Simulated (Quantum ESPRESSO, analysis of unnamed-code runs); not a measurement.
# BP (F-43m):H_P (0), modes by finite differences (Quantum ESPRESSO)

Aim: the highest vibrational modes at H_P in BP (F-43m), charge 0, from forces under small displacements. Model: a cell of 128 host atoms with 1 P taken out and 1 H put in.

Method: Quantum ESPRESSO plane-wave DFT, PBE, GBRV 1.5 PBE potentials; relaxation and finite-displacement force constants of a defect supercell, in Quantum ESPRESSO 7.5.

## (1) Starting point

The cell holds 128 atoms: 64 B, 63 P and 1 H. Its edges and angles: a = 12.860 Å, b = 12.860 Å, c = 12.860 Å, α = 60.0°, β = 60.0°, γ = 60.0°. It derives from BP. Nearest the centre at fractional (0.688, 0.438, 0.438): H76 at 0.02 Å, B115 at 1.95 Å, B117 at 1.96 Å, B109 at 1.98 Å, B85 at 1.99 Å, P84 at 3.19 Å, P68 at 3.20 Å, P78 at 3.21 Å.

The host's cell was relaxed beforehand at this level; the supercell's shortest repeat is 12.9 Å, and it is sampled at the zone centre.

## (2) Relaxation

Harmonic modes want a structure without forces; the start is slightly displaced and has no symmetry.

pw.in

```
&CONTROL
  calculation = 'relax'
  prefix = 'pwscf'
  outdir = './tmp'
  pseudo_dir = './pseudo'
  tprnfor = .true.
  disk_io = 'low'
  nstep = 90
  forc_conv_thr = 0.00047
  etot_conv_thr = 0.0001
/
&SYSTEM
  ibrav = 0
  nat = 128
  ntyp = 3
  ecutwfc = 45
  ecutrho = 360
  nbnd = 262
  occupations = 'smearing'
  smearing = 'fd'
  degauss = 0.00073499
  nosym = .true.
/
&ELECTRONS
  conv_thr = 1d-07
  electron_maxstep = 100
  mixing_beta = 0.5
/
&IONS
  ion_dynamics = 'bfgs'
/
ATOMIC_SPECIES
B     10.8100 b_pbe_v1.4.uspp.F.UPF
P     30.9738 p_pbe_v1.5.uspp.F.UPF
H      1.0080 h_pbe_v1.4.uspp.F.UPF
CELL_PARAMETERS angstrom
   0.0000000000    9.0933609743    9.0933609743
   9.0933609743    0.0000000000    9.0933609743
   9.0933609743    9.0933609743    0.0000000000
ATOMIC_POSITIONS crystal
B      0.0000192813   -0.0004714868    0.0004735160
P      0.1870416501    0.1863225743    0.1872083454
[... 8 atom lines left out ...]
B      0.0000609209    0.2483249580    0.2491509988
[... 1 atom line left out ...]
B      0.0002749075    0.2487624114    0.5011839423
[... 5 atom lines left out ...]
B      0.0006640903    0.4992261857    0.2504624078
[... 18 atom lines left out ...]
P      0.4361533323    0.1887160538    0.6871415625
[... 5 atom lines left out ...]
P      0.4368210065    0.4394639823    0.4367842996
[... 1 atom line left out ...]
P      0.4360307179    0.4385174421    0.6888607333
[... 3 atom lines left out ...]
P      0.4384347483    0.6865872314    0.1881585927
[... 1 atom line left out ...]
P      0.4369365551    0.6875687075    0.4374444215
[... 1 atom line left out ...]
P      0.4374624444    0.6880939940    0.6857987698
[... 13 atom lines left out ...]
P      0.6879171957    0.1885238872    0.4378975725
[... 1 atom line left out ...]
P      0.6887293707    0.1845963104    0.6876181328
[... 3 atom lines left out ...]
P      0.6878093995    0.4355877135    0.1869156941
[... 1 atom line left out ...]
H      0.6858060040    0.4381084918    0.4375620995
B      0.5002538740    0.2500684621    0.4982835614
P      0.6887196784    0.4368407677    0.6868676725
B      0.4979132735    0.2535513704    0.7497892442
[... 2 atom lines left out ...]
P      0.6881456348    0.6887588916    0.1863748120
B      0.4976320507    0.5012263375    0.2487382424
P      0.6860048786    0.6881206669    0.4336316946
B      0.4979718838    0.5000939374    0.5021058430
[... 1 atom line left out ...]
B      0.4999479889    0.5001153545    0.7499638229
[... 3 atom lines left out ...]
B      0.5003337746    0.7525067125    0.2474811496
[... 1 atom line left out ...]
B      0.4977385940    0.7526744514    0.4979501957
[... 4 atom lines left out ...]
P      0.9377573921    0.1887549993    0.1888333273
[... 1 atom line left out ...]
P      0.9375847127    0.1875048641    0.4370794372
[... 1 atom line left out ...]
P      0.9387760122    0.1888677381    0.6851765228
[... 3 atom lines left out ...]
P      0.9359015781    0.4387101193    0.1864706626
B      0.7507986996    0.2479301554    0.2506604721
P      0.9380227394    0.4364599663    0.4394919041
B      0.7506523821    0.2493442709    0.4996633959
[... 1 atom line left out ...]
B      0.7491837208    0.2490926063    0.7504816238
[... 2 atom lines left out ...]
P      0.9369130552    0.6889997944    0.1885147181
B      0.7477384722    0.5012833321    0.2519370135
[... 1 atom line left out ...]
B      0.7477260371    0.5008629740    0.5007199314
[... 5 atom lines left out ...]
B      0.7511483242    0.7502614503    0.2465273964
[... 4 atom lines left out ...]
P      0.9375964667    0.9355050380    0.9375954677
K_POINTS gamma
```

Command:

```console
> OMP_NUM_THREADS=1 mpirun -n 4 pw.x -in pw.in > pw.out
```

Output:

```text
[shortened: banners, details of potentials and solvers, and blank lines are left out]
     gamma-point specific algorithms are used
     one sub-group per band group will be used
     scalapack distributed-memory algorithm (size of sub-group:  2*  2 procs)
     bravais-lattice index     =            0
     lattice parameter (alat)  =      24.3018  a.u.
     unit-cell volume          =   10148.4541 (a.u.)^3
     number of atoms/cell      =          128
     number of atomic types    =            3
     number of electrons       =       508.00
     number of Kohn-Sham states=          262
     kinetic-energy cutoff     =      45.0000  Ry
     charge density cutoff     =     360.0000  Ry
     scf convergence threshold =      1.0E-07
     mixing beta               =       0.5000
     number of iterations used =            8  plain     mixing
     energy convergence thresh.=      1.0E-04
     force convergence thresh. =      4.7E-04
     Exchange-correlation=  SLA  PW   PBX  PBC
                           (   1   4   3   4   0   0   0)
     nstep                     =           90
     crystal axes: (cart. coord. in units of alat)
               a(1) = (   0.000000   0.707107   0.707107 )
               a(2) = (   0.707107   0.000000   0.707107 )
               a(3) = (   0.707107   0.707107   0.000000 )
     PseudoPot. # 1 for B  read from file:
     b_pbe_v1.4.uspp.F.UPF
     Pseudo is Ultrasoft + core correction, Zval =  3.0
     PseudoPot. # 2 for P  read from file:
     p_pbe_v1.5.uspp.F.UPF
     Pseudo is Ultrasoft + core correction, Zval =  5.0
[...]
PseudoPot. # 3 for H  read from file:
     h_pbe_v1.4.uspp.F.UPF
     Pseudo is Ultrasoft, Zval =  1.0
     atomic species   valence    mass     pseudopotential
     B                 3.00    10.81000     B ( 1.00)
     P                 5.00    30.97380     P ( 1.00)
     H                 1.00     1.00800     H ( 1.00)
     No symmetry found
     site n.     atom                  positions (alat units)
         1        B      tau(   1) = (   0.0000014   0.0003485  -0.0003198  )
         2        P      tau(   2) = (   0.2641262   0.2646347   0.2640084  )
         3        B      tau(   3) = (   0.1768468   0.1783399  -0.0005741  )
         4        P      tau(   4) = (   0.4412180   0.4425131   0.2655813  )
[...]
number of k points=     1  Fermi-Dirac smearing, width (Ry)=  0.0007
                       cart. coord. in units 2pi/alat
        k(    1) = (   0.0000000   0.0000000   0.0000000), wk =   2.0000000
     Dense  grid:   585054 G-vectors     FFT dimensions: ( 150, 150, 150)
     Smooth grid:   206743 G-vectors     FFT dimensions: ( 108, 108, 108)
     starting charge     507.9719, renormalised to     508.0000
     Self-consistent Calculation
     iteration #  1     ecut=    45.00 Ry     beta= 0.50
     total energy              =   -1389.66386959 Ry
     estimated scf accuracy    <       9.10945301 Ry
     iteration #  2     ecut=    45.00 Ry     beta= 0.50
     total energy              =   -1390.17582750 Ry
     estimated scf accuracy    <       1.51296999 Ry
     iteration #  3     ecut=    45.00 Ry     beta= 0.50
     total energy              =   -1390.38422551 Ry
     estimated scf accuracy    <       2.67630390 Ry
[...]
estimated scf accuracy    <       0.08751366 Ry
     iteration # 10     ecut=    45.00 Ry     beta= 0.50
     total energy              =   -1390.63932307 Ry
     estimated scf accuracy    <       0.10797559 Ry
[... 426 further cycles ...]
     iteration #  8     ecut=    45.00 Ry     beta= 0.50
     total energy              =   -1390.89186830 Ry
     estimated scf accuracy    <          1.3E-09 Ry
     iteration #  9     ecut=    45.00 Ry     beta= 0.50
     End of self-consistent calculation
          k = 0.0000 0.0000 0.0000 ( 25747 PWs)   bands (ev):
    -6.3677  -5.3047  -5.3038  -5.2992  -5.2947  -5.2859  -5.2853  -5.2805
    -5.1569  -4.9254  -4.9252  -4.9138  -4.9128  -4.9068  -4.6791  -3.6076
    -3.6071  -3.5904  -3.5889  -3.5883  -3.5865  -3.5859  -3.5851  -3.5577
    -3.5572  -3.5472  -3.3841  -3.0928  -3.0926  -3.0881  -3.0285  -2.7231
[...]
the Fermi energy is     9.7614 ev
!    total energy              =   -1390.89186830 Ry
     estimated scf accuracy    <          4.9E-10 Ry
     smearing contrib. (-TS)   =       0.00000000 Ry
     internal energy E=F+TS    =   -1390.89186830 Ry
     The total energy is F=E-TS. E is the sum of the following terms:
     one-electron contribution =     406.01226667 Ry
     hartree contribution      =      88.58477874 Ry
     xc contribution           =    -570.12951943 Ry
     ewald contribution        =   -1315.35939428 Ry
     convergence has been achieved in   9 iterations
     Forces acting on atoms (cartesian axes, Ry/au):
     atom    1 type  1   force =    -0.00011077    0.00017081    0.00015215
     atom    2 type  2   force =    -0.00000632   -0.00011781   -0.00006630
     atom    3 type  1   force =     0.00004964   -0.00003841   -0.00005655
     atom    4 type  2   force =    -0.00012317   -0.00005628   -0.00000668
[...]
Total force =     0.002818     Total SCF correction =     0.000052
     Energy error            =      1.9E-05 Ry
     Gradient error          =      4.8E-04 Ry/Bohr
     number of scf cycles    =  37
     number of bfgs steps    =  36
     energy             old  =   -1390.8918495476 Ry
     energy             new  =   -1390.8918682974 Ry
     CASE: energy            _new < energy            _old
     new trust radius        =       0.0030197860 bohr
     new conv_thr            =       0.0000000010 Ry
ATOMIC_POSITIONS (crystal)
B               -0.0001883955       -0.0002630552        0.0003343823
P                0.1868960696        0.1871269930        0.1884732448
B               -0.0000466338       -0.0001377091        0.2500029753
P                0.1871327328        0.1871938685        0.4381540233
[...]
Self-consistent Calculation
     iteration #  1     ecut=    45.00 Ry     beta= 0.50
     total energy              =   -1390.89187820 Ry
     estimated scf accuracy    <       0.00000585 Ry
     iteration #  2     ecut=    45.00 Ry     beta= 0.50
     total energy              =   -1390.89187857 Ry
     estimated scf accuracy    <       0.00000252 Ry
     iteration #  3     ecut=    45.00 Ry     beta= 0.50
     total energy              =   -1390.89187890 Ry
     estimated scf accuracy    <       0.00000227 Ry
[...]
estimated scf accuracy    <       0.00000008 Ry
     iteration #  6     ecut=    45.00 Ry     beta= 0.50
     total energy              =   -1390.89187934 Ry
     estimated scf accuracy    <          9.3E-09 Ry
     iteration #  7     ecut=    45.00 Ry     beta= 0.50
     total energy              =   -1390.89187934 Ry
     estimated scf accuracy    <          4.8E-09 Ry
     iteration #  8     ecut=    45.00 Ry     beta= 0.50
     End of self-consistent calculation
          k = 0.0000 0.0000 0.0000 ( 25747 PWs)   bands (ev):
    -6.3678  -5.3046  -5.3039  -5.2995  -5.2954  -5.2858  -5.2852  -5.2802
    -5.1577  -4.9253  -4.9252  -4.9135  -4.9129  -4.9067  -4.6790  -3.6074
    -3.6071  -3.5903  -3.5888  -3.5884  -3.5864  -3.5856  -3.5852  -3.5577
    -3.5573  -3.5473  -3.3854  -3.0927  -3.0926  -3.0881  -3.0293  -2.7231
[...]
the Fermi energy is     9.7617 ev
!    total energy              =   -1390.89187934 Ry
     estimated scf accuracy    <          8.5E-10 Ry
     smearing contrib. (-TS)   =       0.00000000 Ry
     internal energy E=F+TS    =   -1390.89187934 Ry
     The total energy is F=E-TS. E is the sum of the following terms:
     one-electron contribution =     405.98632874 Ry
     hartree contribution      =      88.59747112 Ry
     xc contribution           =    -570.12999202 Ry
     ewald contribution        =   -1315.34568718 Ry
     convergence has been achieved in   8 iterations
     Forces acting on atoms (cartesian axes, Ry/au):
     atom    1 type  1   force =    -0.00004199    0.00004161    0.00002014
     atom    2 type  2   force =    -0.00009847   -0.00013258   -0.00000273
     atom    3 type  1   force =     0.00008678    0.00007660    0.00006359
     atom    4 type  2   force =    -0.00012986    0.00003360   -0.00003207
[...]
Total force =     0.002076     Total SCF correction =     0.000071
     Energy error            =      1.1E-05 Ry
     Gradient error          =      4.2E-04 Ry/Bohr
     bfgs converged in  38 scf cycles and  37 bfgs steps
     (criteria: energy <  1.0E-04 Ry, force <  4.7E-04 Ry/Bohr)
     End of BFGS Geometry Optimization
     Final energy             =   -1390.8918793419 Ry
Begin final coordinates
ATOMIC_POSITIONS (crystal)
B               -0.0001883955       -0.0002630552        0.0003343823
P                0.1868960696        0.1871269930        0.1884732448
B               -0.0000466338       -0.0001377091        0.2500029753
P                0.1871327328        0.1871938685        0.4381540233
[...]
End final coordinates
   JOB DONE.
```

Wall time 79 min (4 MPI ranks of AMD EPYC 7R13 (Zen 3), shared host); peak memory 4.5 GiB; 5.3 h of CPU time.

Step by step (22 of 38):

| step | energy less that of the first step (eV) |
| --- | --- |
| 0 | 0.0000 |
| 2 | -1.0112 |
| 4 | -1.1154 |
| 5 | -1.1613 |
| 7 | -1.2287 |
| 9 | -1.3512 |
| 11 | -1.5010 |
| 12 | -1.6288 |
| 14 | -2.1040 |
| 16 | -2.6821 |
| 18 | -3.0815 |
| 19 | -3.2063 |
| 21 | -3.3104 |
| 23 | -3.3920 |
| 25 | -3.4281 |
| 26 | -3.4383 |
| 28 | -3.4510 |
| 30 | -3.4574 |
| 32 | -3.4602 |
| 33 | -3.4609 |
| 35 | -3.4617 |
| 37 | -3.4621 |

The atoms that moved most (Å):

| atom | dx | dy | dz | length |
| --- | --- | --- | --- | --- |
| H76 | -0.523 | -0.505 | 0.523 | 0.896 |
| B117 | 0.129 | 0.157 | 0.122 | 0.237 |
| B109 | -0.103 | 0.140 | -0.146 | 0.227 |
| B85 | 0.121 | -0.110 | -0.128 | 0.208 |
| B115 | -0.092 | -0.060 | 0.068 | 0.129 |
| P108 | -0.023 | -0.038 | -0.016 | 0.047 |
| B93 | -0.003 | 0.043 | -0.010 | 0.045 |
| B7 | 0.031 | 0.022 | 0.023 | 0.044 |

From the first step to the last the energy fell by 3.462 eV, and the largest move was 0.90 Å (H76).

## (3) Displaced atoms

Forces at +u and −u give one row of force constants by a central difference; the threshold is tighter, since small differences of forces are read.

5 atoms, the light atom and those nearest to it (P74, H76, P82, P106 and B115) are moved by ±0.015 Å along x, y and z, one at a time: 30 runs. The first:

pw.in

```
&CONTROL
  calculation = 'scf'
  prefix = 'pwscf'
  outdir = './tmp'
  pseudo_dir = './pseudo'
  tprnfor = .true.
  disk_io = 'low'
/
&SYSTEM
  ibrav = 0
  nat = 128
  ntyp = 3
  ecutwfc = 45
  ecutrho = 360
  nbnd = 262
  occupations = 'smearing'
  smearing = 'fd'
  degauss = 0.00073499
  nosym = .true.
/
&ELECTRONS
  conv_thr = 3d-09
  electron_maxstep = 100
  mixing_beta = 0.5
  startingpot = 'file'
  startingwfc = 'file'
/
ATOMIC_SPECIES
B     10.8100 b_pbe_v1.4.uspp.F.UPF
P     30.9738 p_pbe_v1.5.uspp.F.UPF
H      1.0080 h_pbe_v1.4.uspp.F.UPF
CELL_PARAMETERS angstrom
   0.0000000000    9.0933609743    9.0933609743
   9.0933609743    0.0000000000    9.0933609743
   9.0933609743    9.0933609743    0.0000000000
ATOMIC_POSITIONS crystal
B     -0.0001883955   -0.0002630552    0.0003343823
P      0.1868960696    0.1871269930    0.1884732448
[... 73 atom lines left out ...]
H      0.7155625274    0.4659172401    0.3522229921
[... 8 atom lines left out ...]
B      0.4782151196    0.5058191377    0.5097290863
[... 22 atom lines left out ...]
P      0.9363583682    0.4364143071    0.4370127528
B      0.7559767467    0.2279563020    0.5097374456
[... 5 atom lines left out ...]
B      0.7532304573    0.5032380548    0.2398877769
[... 1 atom line left out ...]
B      0.7560251393    0.5059968215    0.5097215848
[... 10 atom lines left out ...]
P      0.9372572233    0.9372334046    0.9379448373
K_POINTS gamma
```

Output:

```text
[shortened: banners, details of potentials and solvers, and blank lines are left out]
[banner, memory and clock lines left out]
     gamma-point specific algorithms are used
     one sub-group per band group will be used
     bravais-lattice index     =            0
     lattice parameter (alat)  =      24.3018  a.u.
     unit-cell volume          =   10148.4541 (a.u.)^3
     number of atoms/cell      =          128
     number of atomic types    =            3
     number of electrons       =       508.00
     number of Kohn-Sham states=          262
     kinetic-energy cutoff     =      45.0000  Ry
     charge density cutoff     =     360.0000  Ry
     scf convergence threshold =      3.0E-09
     mixing beta               =       0.5000
     number of iterations used =            8  plain     mixing
     Exchange-correlation=  SLA  PW   PBX  PBC
                           (   1   4   3   4   0   0   0)
     crystal axes: (cart. coord. in units of alat)
[...]
The initial density is read from file :
     ./tmp/pwscf.save/charge-density
     Self-consistent Calculation
     iteration #  1     ecut=    45.00 Ry     beta= 0.50
     total energy              =   -1390.88957791 Ry
     estimated scf accuracy    <       0.00605525 Ry
     iteration #  2     ecut=    45.00 Ry     beta= 0.50
[...]
total energy              =   -1390.89169508 Ry
     estimated scf accuracy    <          6.5E-09 Ry
     iteration # 12     ecut=    45.00 Ry     beta= 0.50
[...]
k = 0.0000 0.0000 0.0000 ( 25747 PWs)   bands (ev):
    -6.3676  -5.3046  -5.3038  -5.2993  -5.2950  -5.2862  -5.2842  -5.2794
[...]
the Fermi energy is     9.7620 ev
!    total energy              =   -1390.89169508 Ry
     estimated scf accuracy    <          1.7E-09 Ry
[...]
convergence has been achieved in  12 iterations
     Forces acting on atoms (cartesian axes, Ry/au):
     atom    1 type  1   force =    -0.00005028    0.00003950    0.00002251
[...]
Total force =     0.015078     Total SCF correction =     0.000108
```

The job ended after 1.9 min (4 MPI ranks; peak memory 3.6 GiB).

Force on H76 when it is itself moved (eV/Å):

| move | Fx | Fy | Fz |
| --- | --- | --- | --- |
| −x | 0.1527 | 0.1220 | -0.1154 |
| +x | -0.1491 | -0.0985 | 0.1058 |
| −y | 0.1140 | 0.1597 | -0.1150 |
| +y | -0.1065 | -0.1404 | 0.1054 |
| −z | -0.1068 | -0.0985 | 0.1480 |
| +z | 0.1144 | 0.1219 | -0.1536 |

The 30 runs took 62 min together.

## (4) The modes

The force constants among the moved atoms are symmetrised, corrected on the diagonal by the sum over all atoms, weighted by the masses and diagonalised.

Frequencies (cm⁻¹): 310, 310, 363, 421, 421, 422, 457, 457, 462, 589, 712, 713, 919, 920, 2688.

The highest, neighbours within 1.3 cm⁻¹ together:

| mode (cm⁻¹) | modes | mostly on | share |
| --- | --- | --- | --- |
| 2688 | 1 | H76 | 0.92 |
| 919 | 2 | H76 | 0.71 |
| 712 | 2 | B115 | 0.53 |
| 589 | 1 | B115 | 0.61 |
| 462 | 1 | 3 P atoms | 0.99 |
| 457 | 2 | 3 P atoms | 1.00 |
| 422 | 1 | 3 P atoms | 1.00 |
| 421 | 2 | 3 P atoms | 0.98 |

With one mass changed (modes that lie mostly on that atom and can be followed):

| atom | new mass (u) | mode (cm⁻¹) | with the new mass (cm⁻¹) | old over new |
| --- | --- | --- | --- | --- |
| H76 | 2.014 | 2688 | 1977 | 1.359 |

## (5) Outcome

```yaml
atoms_displaced: 5
highest_modes: 2688, 919 (2 modes), 712 (2 modes), 589 cm⁻¹
highest_mode_lies_on: H76, share 0.92
```

**Reading.** The highest mode lies at 2688 cm⁻¹, with a share of 0.92 on H76. In the relaxed cell the nearest neighbours of H76 are B115 at 1.18 Å, P82 at 2.55 Å and P74 at 2.55 Å. Whether the electrons beyond those of H⁺ bind to the hydrogen or fill the cell's lowest conduction state wasn't tested here. A mass of 2.01 u on H76 moves the 2688 cm⁻¹ mode to 1977 cm⁻¹, a ratio of 1.359 against 1.414 for the atom alone on a fixed wall. The host's spectrum isn't part of this session; modes inside it are discrete here only because the other atoms are held. The runs told in this session's steps took 2.4 h of wall time together, on 4 MPI ranks. Limits: harmonic modes at zero temperature, one cell at the zone centre, and PBE's own bond lengths, which move frequencies by a few per cent; hydrogen in a bridge or a short hydrogen bond is strongly anharmonic, and modes on the outer displaced atoms depend on the cut.

[Logs are printed without paths, hosts, clocks, repeated set-up lines and the standing remarks that a program may print on its own settings, such as how far it seeks lower states.]

[Hosts, paths, dates, database ids (printed as entryN), source tags and the programs' standing remarks are cut or masked in the printed files.]
